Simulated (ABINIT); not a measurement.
# CaH2O2 (C2): a self-consistent loop beyond G0W0, cycle by cycle, part 2 of 3

Aim: iterate the self-energy on CaH2O2 (C2) and follow the gap from cycle to cycle.

ABINIT 10.8.3; LDA and many-body steps on it, plane waves. Known limits of the many-body steps: not at the basis limit; coarse k mesh.

So far. Step 5 (evGW0, cycle 1): Against G0W0 in ABINIT (4×4×2 mesh, 49 bands, screening to 106.1 eV, Godby-Needs plasmon pole), the gap moves by +0.524 eV. This first cycle still uses the starting levels; it takes the full correction, at all points of the mesh, and its linearised value is 6.560 eV. Step 6 (evGW0, cycle 2): Against the cycle before, the gap moves by −0.119 eV.

## (7) evGW0, cycle 3

Level of this step: evGW0 on LDA, plane waves, norm-conserving pseudopotentials (ABINIT).

Input file run.abi:

```
acell 3*1.0 Angstrom
rprim 
  3.158491000000 -1.795717000000 -0.000000000000
  3.158491000000 1.795717000000 -0.000000000000
  -0.632559000000 -0.000000000000 4.971124000000
ntypat 3
znucl 20 1 8
natom 5
typat 1 2 2 3 3
xred 
  0.945035000000 0.054965000000 0.000000000000
  0.146910000000 0.430865000000 0.583473000000
  0.569135000000 0.853090000000 0.416527000000
  0.254064000000 0.361237000000 0.769702000000
  0.638763000000 0.745936000000 0.230298000000
pp_dirpath "pseudos"
pseudos "Ca.upf, H.upf, O.upf"
ecut 36
ngkpt 4 4 2
nshiftk 1
shiftk 0 0 0
kptopt 1
chksymbreak 0
istwfk *1
occopt 1
irdwfk 1
optdriver 4
nband 49
gwcalctyp 10
ecutsigx 36
symsigma 1
nkptgw 14
kptgw 
  0.0000000000 0.0000000000 0.0000000000
  0.2500000000 0.0000000000 0.0000000000
  0.5000000000 0.0000000000 0.0000000000
  0.2500000000 0.2500000000 0.0000000000
  0.5000000000 0.2500000000 0.0000000000
  -0.2500000000 0.2500000000 0.0000000000
  0.5000000000 0.5000000000 0.0000000000
  0.0000000000 0.0000000000 0.5000000000
  0.2500000000 0.0000000000 0.5000000000
  0.5000000000 0.0000000000 0.5000000000
  0.2500000000 0.2500000000 0.5000000000
  0.5000000000 0.2500000000 0.5000000000
  -0.2500000000 0.2500000000 0.5000000000
  0.5000000000 0.5000000000 0.5000000000
bdgw 
  7 16
  7 16
  7 16
  7 16
  7 16
  7 16
  7 16
  7 16
  7 16
  7 16
  7 16
  7 16
  7 16
  7 16
ecuteps 3.9
irdscr 1
ppmodel 1
irdqps 1
indata_prefix "in"
outdata_prefix "out"
tmpdata_prefix "tmp"
```

The run is started by

```sh
$ OMP_NUM_THREADS=1 mpirun -n 4 abinit run.abi > log
```

Log:

```text
.Version 10.8.3 of ABINIT. v10.8.2 released Aug 2026.

 Symmetries : space group C2 (#  5); Bravais mC (1-face-center monocl.)
[... echo of the input left out ...]
== DATASET  1 ==================================================================
-   mpi_nproc: 4, omp_nthreads: 1 (-1 if OMP is not activated)

--- !DatasetInfo
iteration_state: {dtset: 1, }
dimensions: {natom: 5, nkpt: 14, mband: 49, nsppol: 1, nspinor: 1, nspden: 1, mpw: 3966, }
cutoff_energies: {ecut:  36.0, pawecutdg:  -1.0, }
[...]
.  kptgw no:  3; Maximum DeltaE = (  -0.006   0.000) for band index: 10
[...]
.  kptgw no: 13; Maximum DeltaE = (  -0.003  -0.000) for band index: 10
.  kptgw no: 14; Maximum DeltaE = (  -0.005   0.000) for band index:  9

== END DATASET(S) ==============================================================
================================================================================

 -outvars: echo values of variables after computation  --------
           etotal      0.0000000000E+00
            nband          49
             nkpt          14
          spgroup           5
 [... the other variables as echoed above ...]

 Calculation completed.
```

Run time: 55 s. Hardware: 4 MPI ranks of Arm Neoverse V1, shared host; peak memory 1.3 GiB; 3.7 min of CPU time.

Numbers from this step:

* quasiparticle gap on the mesh: 6.965 eV
* gap of the density functional on the mesh: 3.933 eV
* k of the valence top: 0, 0, 0.5
* k of the conduction bottom: 0, 0, 0
* least direct quasiparticle gap on the computed points: 6.97 eV

Against the cycle before, the gap moves by +0.000 eV.

## (8) Screening, 4×4×2 mesh, 49 bands, screening to 106.1 eV

This step: RPA screening on LDA, plane waves, norm-conserving pseudopotentials.

Input file run.abi:

```
acell 3*1.0 Angstrom
rprim 
  3.158491000000 -1.795717000000 -0.000000000000
  3.158491000000 1.795717000000 -0.000000000000
  -0.632559000000 -0.000000000000 4.971124000000
ntypat 3
znucl 20 1 8
natom 5
typat 1 2 2 3 3
xred 
  0.945035000000 0.054965000000 0.000000000000
  0.146910000000 0.430865000000 0.583473000000
  0.569135000000 0.853090000000 0.416527000000
  0.254064000000 0.361237000000 0.769702000000
  0.638763000000 0.745936000000 0.230298000000
pp_dirpath "pseudos"
pseudos "Ca.upf, H.upf, O.upf"
ecut 36
ngkpt 4 4 2
nshiftk 1
shiftk 0 0 0
kptopt 1
chksymbreak 0
istwfk *1
occopt 1
irdwfk 1
optdriver 3
nband 49
ecuteps 3.9
inclvkb 2
awtr 1
symchi 1
gwcalctyp 10
mbpt_sciss 3.779 eV
nqptdm 1
qptdm 
  0 0 0
indata_prefix "in"
outdata_prefix "out"
tmpdata_prefix "tmp"
```

Log:

```text
.Version 10.8.3 of ABINIT. v10.8.2 released Aug 2026.

 Symmetries : space group C2 (#  5); Bravais mC (1-face-center monocl.)
[... echo of the input left out ...]
== DATASET  1 ==================================================================
-   mpi_nproc: 4, omp_nthreads: 1 (-1 if OMP is not activated)

--- !DatasetInfo
iteration_state: {dtset: 1, }
dimensions: {natom: 5, nkpt: 14, mband: 49, nsppol: 1, nspinor: 1, nspden: 1, mpw: 3966, }
cutoff_energies: {ecut:  36.0, pawecutdg:  -1.0, }
electrons: {nelect:   2.40000000E+01, charge:   0.00000000E+00, occopt:   1.00000000E+00, tsmear:   1.00000000E-02, }

 SCREENING: Calculation of the susceptibility and dielectric matrices

 Based on a program developped by R.W. Godby, V. Olevano, G. Onida, and L. Reining.
 Incorporated in ABINIT by V. Olevano, G.-M. Rignanese, and M. Torrent.
.Using double precision arithmetic ; gwpc =  8

[... cell and pseudopotentials left out ...]
--------------------------------------------------------------------------------

 ==== K-mesh for the wavefunctions ====
 Number of points in the irreducible wedge :    14
[... list of points left out ...]
 Together with  2 symmetry operations and time-reversal symmetry
 yields    32 points in the full Brillouin Zone.

 ==== Q-mesh for the screening function ====
 Number of points in the irreducible wedge :    14
[... list of points left out ...]
 Together with  2 symmetry operations and time-reversal symmetry
 yields    32 points in the full Brillouin Zone.

 setmesh: FFT mesh size selected  =    25x   25x   36
          total number of points  =        22500

 vcoul_init : cutoff-mode = AUXILIARY_FUNCTION
 q-points for optical limit:   1
     1)      0.000010    0.000020    0.000030

 Dielectric matrix will be calculated only for some
 selected q points provided by the user through the input variables
 nqptdm and qptdm

- screening: taking advantage of time-reversal symmetry
- Maximum band index for partially occupied states nbvw = 12
- Remaining bands to be divided among processors   nbcw = 37
- Number of bands treated by each node ~9

 rdqps: reading QP wavefunctions of the previous step
        looking for file in_QPS
 file not found, 1st iteration initialized with KS eigenelements

 screening : performing a first self-consistency
 update of the energies in W by a scissor operator
 applying a scissor operator of [eV] :   3.779

 Number of electrons calculated from density =   24.0000; Expected =   24.0000
 average of density, n =  0.063069
 r_s =    1.5585
 omega_plasma =   24.2249 [eV]

 calculating chi0 at frequencies [eV] :
  1    0.000000E+00    0.000000E+00
  2    0.000000E+00    2.422489E+01

--------------------------------------------------------------------------------
  q-point number  1        q = ( 0.000000, 0.000000, 0.000000) [r.l.u.]
--------------------------------------------------------------------------------
[... chi0 elements left out ...]
 For q-point:  0.000010 0.000020 0.000030
  dielectric constant =   2.1954
  dielectric constant without local fields =   2.3659

  Average fulfillment of the sum rule on Im[epsilon] for q-point    1 :     51.25  [%]
[... wings left out ...]
== END DATASET(S) ==============================================================
================================================================================

 -outvars: echo values of variables after computation  --------
           etotal      0.0000000000E+00
            nband          49
             nkpt          14
          spgroup           5
 [... the other variables as echoed above ...]

 Calculation completed.
```

Run time: 6.5 s. Hardware: 4 MPI ranks; peak memory 0.81 GiB.

This step gave:

* ε∞ with local fields, on this mesh, along the program's q direction: 2.195
* the same without local fields: 2.366
* plasma frequency: 24.22 eV
* plane waves in the screening matrix: 123

This screening uses the functional's bands under a rigid shift, the mean opening of the cycle before.

## (9) Screening, 4×4×2 mesh, 49 bands, screening to 106.1 eV

This step: RPA screening on LDA from quasiparticle energies, plane waves, norm-conserving pseudopotentials.

Edit run.abi of step 8 so:

```diff
@@ -32,7 +32,19 @@
 symchi 1
+irdqps 1
 gwcalctyp 10
-mbpt_sciss 3.779 eV
-nqptdm 1
+nqptdm 13
 qptdm 
-  0 0 0
+  0.2500000000 0.0000000000 0.0000000000
+  0.5000000000 0.0000000000 0.0000000000
+  0.2500000000 0.2500000000 0.0000000000
+  0.5000000000 0.2500000000 0.0000000000
+  -0.2500000000 0.2500000000 0.0000000000
+  0.5000000000 0.5000000000 0.0000000000
+  0.0000000000 0.0000000000 0.5000000000
+  0.2500000000 0.0000000000 0.5000000000
+  0.5000000000 0.0000000000 0.5000000000
+  0.2500000000 0.2500000000 0.5000000000
+  0.5000000000 0.2500000000 0.5000000000
+  -0.2500000000 0.2500000000 0.5000000000
+  0.5000000000 0.5000000000 0.5000000000
 indata_prefix "in"
```

Input file mrgscr.stdin:

```
2
merged
q0_SCR
out_SCR
1
```

The run is started by

```sh
$ OMP_NUM_THREADS=1 mpirun -n 4 abinit run.abi > log; mrgscr < mrgscr.stdin
```

Log:

```text
.Version 10.8.3 of ABINIT. v10.8.2 released Aug 2026.

 Symmetries : space group C2 (#  5); Bravais mC (1-face-center monocl.)
[... echo of the input left out ...]
== DATASET  1 ==================================================================
-   mpi_nproc: 4, omp_nthreads: 1 (-1 if OMP is not activated)

--- !DatasetInfo
iteration_state: {dtset: 1, }
dimensions: {natom: 5, nkpt: 14, mband: 49, nsppol: 1, nspinor: 1, nspden: 1, mpw: 3966, }
cutoff_energies: {ecut:  36.0, pawecutdg:  -1.0, }
[...]
q-point number  1        q = ( 0.250000, 0.000000, 0.000000) [r.l.u.]
--------------------------------------------------------------------------------
[... chi0 elements left out ...]
  Average fulfillment of the sum rule on Im[epsilon] for q-point    2 :     62.68  [%]

--------------------------------------------------------------------------------
  q-point number  2        q = ( 0.500000, 0.000000, 0.000000) [r.l.u.]
--------------------------------------------------------------------------------
[... chi0 elements left out ...]
  Average fulfillment of the sum rule on Im[epsilon] for q-point    3 :     54.41  [%]

 [... 11 further q-points ...]
```

Elapsed: 15 s, on 4 MPI ranks; peak memory 0.72 GiB; 62 s of CPU time.

This step gave:

```yaml
plasma_frequency: 24.22 eV
plane_waves_in_the_screening_matrix: 123
```

This screening reads the quasiparticle levels of the cycle before.

## (10) evGW, cycle 1

This step: evGW on LDA, plane waves, norm-conserving pseudopotentials.

Edit run.abi of step 9 so:

```diff
@@ -26,12 +26,10 @@
 irdwfk 1
-optdriver 3
+optdriver 4
 nband 49
-ecuteps 3.9
-inclvkb 2
-awtr 1
-symchi 1
-irdqps 1
 gwcalctyp 10
-nqptdm 13
-qptdm 
+ecutsigx 36
+symsigma 1
+nkptgw 14
+kptgw 
+  0.0000000000 0.0000000000 0.0000000000
   0.2500000000 0.0000000000 0.0000000000
@@ -49,2 +47,21 @@
   0.5000000000 0.5000000000 0.5000000000
+bdgw 
+  7 16
+  7 16
+  7 16
+  7 16
+  7 16
+  7 16
+  7 16
+  7 16
+  7 16
+  7 16
+  7 16
+  7 16
+  7 16
+  7 16
+ecuteps 3.9
+irdscr 1
+ppmodel 1
+irdqps 1
 indata_prefix "in"
```

The run is started by

```sh
$ OMP_NUM_THREADS=1 mpirun -n 4 abinit run.abi > log
```

Log:

```text
.Version 10.8.3 of ABINIT. v10.8.2 released Aug 2026.

 Symmetries : space group C2 (#  5); Bravais mC (1-face-center monocl.)
[... echo of the input left out ...]
== DATASET  1 ==================================================================
-   mpi_nproc: 4, omp_nthreads: 1 (-1 if OMP is not activated)

--- !DatasetInfo
iteration_state: {dtset: 1, }
dimensions: {natom: 5, nkpt: 14, mband: 49, nsppol: 1, nspinor: 1, nspden: 1, mpw: 3966, }
cutoff_energies: {ecut:  36.0, pawecutdg:  -1.0, }
[...]
.  kptgw no:  3; Maximum DeltaE = (  -0.348   0.000) for band index:  1
[...]
.  kptgw no: 13; Maximum DeltaE = (  -0.344   0.000) for band index:  1
.  kptgw no: 14; Maximum DeltaE = (  -0.350   0.000) for band index:  1

== END DATASET(S) ==============================================================
================================================================================

 -outvars: echo values of variables after computation  --------
           etotal      0.0000000000E+00
            nband          49
             nkpt          14
          spgroup           5
 [... the other variables as echoed above ...]

 Calculation completed.
```

The job ended after 55 s (4 MPI ranks; peak memory 1.3 GiB).

Numbers from this step:

```yaml
quasiparticle_gap_on_the_mesh: 7.633 eV
gap_of_the_density_functional_on_the_mesh: 3.933 eV
k_of_the_valence_top: 0, 0, 0
k_of_the_conduction_bottom: 0, 0, 0
least_direct_quasiparticle_gap_on_the_computed_points: 7.633 eV
```

Against G0W0 in ABINIT (4×4×2 mesh, 49 bands, screening to 106.1 eV, Godby-Needs plasmon pole), the gap moves by +1.073 eV.

## (11) Screening, 4×4×2 mesh, 49 bands, screening to 106.1 eV

This step: RPA screening on LDA, plane waves, norm-conserving pseudopotentials.

Input file run.abi:

```
acell 3*1.0 Angstrom
rprim 
  3.158491000000 -1.795717000000 -0.000000000000
  3.158491000000 1.795717000000 -0.000000000000
  -0.632559000000 -0.000000000000 4.971124000000
ntypat 3
znucl 20 1 8
natom 5
typat 1 2 2 3 3
xred 
  0.945035000000 0.054965000000 0.000000000000
  0.146910000000 0.430865000000 0.583473000000
  0.569135000000 0.853090000000 0.416527000000
  0.254064000000 0.361237000000 0.769702000000
  0.638763000000 0.745936000000 0.230298000000
pp_dirpath "pseudos"
pseudos "Ca.upf, H.upf, O.upf"
ecut 36
ngkpt 4 4 2
nshiftk 1
shiftk 0 0 0
kptopt 1
chksymbreak 0
istwfk *1
occopt 1
irdwfk 1
optdriver 3
nband 49
ecuteps 3.9
inclvkb 2
awtr 1
symchi 1
gwcalctyp 10
mbpt_sciss 4.491 eV
nqptdm 1
qptdm 
  0 0 0
indata_prefix "in"
outdata_prefix "out"
tmpdata_prefix "tmp"
```

Log:

```text
.Version 10.8.3 of ABINIT. v10.8.2 released Aug 2026.

 Symmetries : space group C2 (#  5); Bravais mC (1-face-center monocl.)
[... echo of the input left out ...]
== DATASET  1 ==================================================================
-   mpi_nproc: 4, omp_nthreads: 1 (-1 if OMP is not activated)

--- !DatasetInfo
iteration_state: {dtset: 1, }
dimensions: {natom: 5, nkpt: 14, mband: 49, nsppol: 1, nspinor: 1, nspden: 1, mpw: 3966, }
cutoff_energies: {ecut:  36.0, pawecutdg:  -1.0, }
[...]
[... chi0 elements left out ...]
 For q-point:  0.000010 0.000020 0.000030
  dielectric constant =   2.1439
  dielectric constant without local fields =   2.3047

  Average fulfillment of the sum rule on Im[epsilon] for q-point    1 :     52.52  [%]
[... wings left out ...]
== END DATASET(S) ==============================================================
================================================================================

 -outvars: echo values of variables after computation  --------
           etotal      0.0000000000E+00
            nband          49
             nkpt          14
          spgroup           5
 [... the other variables as echoed above ...]

 Calculation completed.
```

The job ended after 6.4 s (4 MPI ranks; peak memory 0.81 GiB).

Numbers from this step:

- ε∞ with local fields, on this mesh, along the program's q direction: 2.144
- the same without local fields: 2.305
- plasma frequency: 24.22 eV
- plane waves in the screening matrix: 123

This screening uses the functional's bands under a rigid shift, the mean opening of the cycle before.

## (12) Screening, 4×4×2 mesh, 49 bands, screening to 106.1 eV

This step: RPA screening on LDA from quasiparticle energies, plane waves, norm-conserving pseudopotentials.

Edit run.abi of step 11 so:

```diff
@@ -32,7 +32,19 @@
 symchi 1
+irdqps 1
 gwcalctyp 10
-mbpt_sciss 4.491 eV
-nqptdm 1
+nqptdm 13
 qptdm 
-  0 0 0
+  0.2500000000 0.0000000000 0.0000000000
+  0.5000000000 0.0000000000 0.0000000000
+  0.2500000000 0.2500000000 0.0000000000
+  0.5000000000 0.2500000000 0.0000000000
+  -0.2500000000 0.2500000000 0.0000000000
+  0.5000000000 0.5000000000 0.0000000000
+  0.0000000000 0.0000000000 0.5000000000
+  0.2500000000 0.0000000000 0.5000000000
+  0.5000000000 0.0000000000 0.5000000000
+  0.2500000000 0.2500000000 0.5000000000
+  0.5000000000 0.2500000000 0.5000000000
+  -0.2500000000 0.2500000000 0.5000000000
+  0.5000000000 0.5000000000 0.5000000000
 indata_prefix "in"
```

mrgscr.stdin is that of step 9.

The run is started by

```sh
$ OMP_NUM_THREADS=1 mpirun -n 4 abinit run.abi > log; mrgscr < mrgscr.stdin
```

Log:

```text
.Version 10.8.3 of ABINIT. v10.8.2 released Aug 2026.

 Symmetries : space group C2 (#  5); Bravais mC (1-face-center monocl.)
[... echo of the input left out ...]
== DATASET  1 ==================================================================
-   mpi_nproc: 4, omp_nthreads: 1 (-1 if OMP is not activated)

--- !DatasetInfo
iteration_state: {dtset: 1, }
dimensions: {natom: 5, nkpt: 14, mband: 49, nsppol: 1, nspinor: 1, nspden: 1, mpw: 3966, }
cutoff_energies: {ecut:  36.0, pawecutdg:  -1.0, }
[...]
q-point number  1        q = ( 0.250000, 0.000000, 0.000000) [r.l.u.]
--------------------------------------------------------------------------------
[... chi0 elements left out ...]
  Average fulfillment of the sum rule on Im[epsilon] for q-point    2 :     63.81  [%]

--------------------------------------------------------------------------------
  q-point number  2        q = ( 0.500000, 0.000000, 0.000000) [r.l.u.]
--------------------------------------------------------------------------------
[... chi0 elements left out ...]
  Average fulfillment of the sum rule on Im[epsilon] for q-point    3 :     55.18  [%]

 [... 11 further q-points ...]
```

It took 15 s on 4 MPI ranks; peak memory 0.72 GiB.

This step gave:

| Item | Value |
| --- | --- |
| plasma frequency | 24.22 eV |
| plane waves in the screening matrix | 123 |

This screening reads the quasiparticle levels of the cycle before.

## (13) evGW, cycle 2

This step: evGW on LDA, plane waves, norm-conserving pseudopotentials.

Edit run.abi of step 12 so:

```diff
@@ -26,12 +26,10 @@
 irdwfk 1
-optdriver 3
+optdriver 4
 nband 49
-ecuteps 3.9
-inclvkb 2
-awtr 1
-symchi 1
-irdqps 1
 gwcalctyp 10
-nqptdm 13
-qptdm 
+ecutsigx 36
+symsigma 1
+nkptgw 14
+kptgw 
+  0.0000000000 0.0000000000 0.0000000000
   0.2500000000 0.0000000000 0.0000000000
@@ -49,2 +47,21 @@
   0.5000000000 0.5000000000 0.5000000000
+bdgw 
+  7 16
+  7 16
+  7 16
+  7 16
+  7 16
+  7 16
+  7 16
+  7 16
+  7 16
+  7 16
+  7 16
+  7 16
+  7 16
+  7 16
+ecuteps 3.9
+irdscr 1
+ppmodel 1
+irdqps 1
 indata_prefix "in"
```

The run is started by

```sh
$ OMP_NUM_THREADS=1 mpirun -n 4 abinit run.abi > log
```

Log:

```text
.Version 10.8.3 of ABINIT. v10.8.2 released Aug 2026.

 Symmetries : space group C2 (#  5); Bravais mC (1-face-center monocl.)
[... echo of the input left out ...]
== DATASET  1 ==================================================================
-   mpi_nproc: 4, omp_nthreads: 1 (-1 if OMP is not activated)

--- !DatasetInfo
iteration_state: {dtset: 1, }
dimensions: {natom: 5, nkpt: 14, mband: 49, nsppol: 1, nspinor: 1, nspden: 1, mpw: 3966, }
cutoff_energies: {ecut:  36.0, pawecutdg:  -1.0, }
[...]
.  kptgw no:  3; Maximum DeltaE = (   0.022   0.000) for band index:  3
[...]
.  kptgw no: 13; Maximum DeltaE = (  -0.045   0.000) for band index:  2
.  kptgw no: 14; Maximum DeltaE = (   0.022   0.000) for band index:  3

== END DATASET(S) ==============================================================
================================================================================

 -outvars: echo values of variables after computation  --------
           etotal      0.0000000000E+00
            nband          49
             nkpt          14
          spgroup           5
 [... the other variables as echoed above ...]

 Calculation completed.
```

Run time: 55 s. Hardware: 4 MPI ranks; peak memory 1.3 GiB.

This step gave:

* quasiparticle gap on the mesh: 7.713 eV
* gap of the density functional on the mesh: 3.933 eV
* k of the valence top: 0, 0, 0
* k of the conduction bottom: 0, 0, 0
* least direct quasiparticle gap on the computed points: 7.713 eV

Against the cycle before, the gap moves by +0.080 eV.

[end of part 2 of 3]

[Paths, hosts, dates, memory and timing lines, banners, echoed tables and standing remarks are left out of the program output.]

[Logs are printed without paths, hosts, clocks, repeated set-up lines and the standing remarks that a program may print on its own settings, such as how far it seeks lower states.]

[Runs of the session that timed out or met a known fault of the program may be left out.]

[Hosts, paths, dates, database ids (printed as entryN), source tags and the programs' standing remarks are cut or masked in the printed files.]

[G0W0 gaps are taken among the corrected bands and points alone; a level outside them can change the order at an edge.]

[Where the unnamed code stands beside ABINIT at settings called matched, ABINIT's density can come from a denser mesh and the files from another edition; pairs whose starting gaps differed by over 0.03 eV were left out, so agreement reads better than it is.]
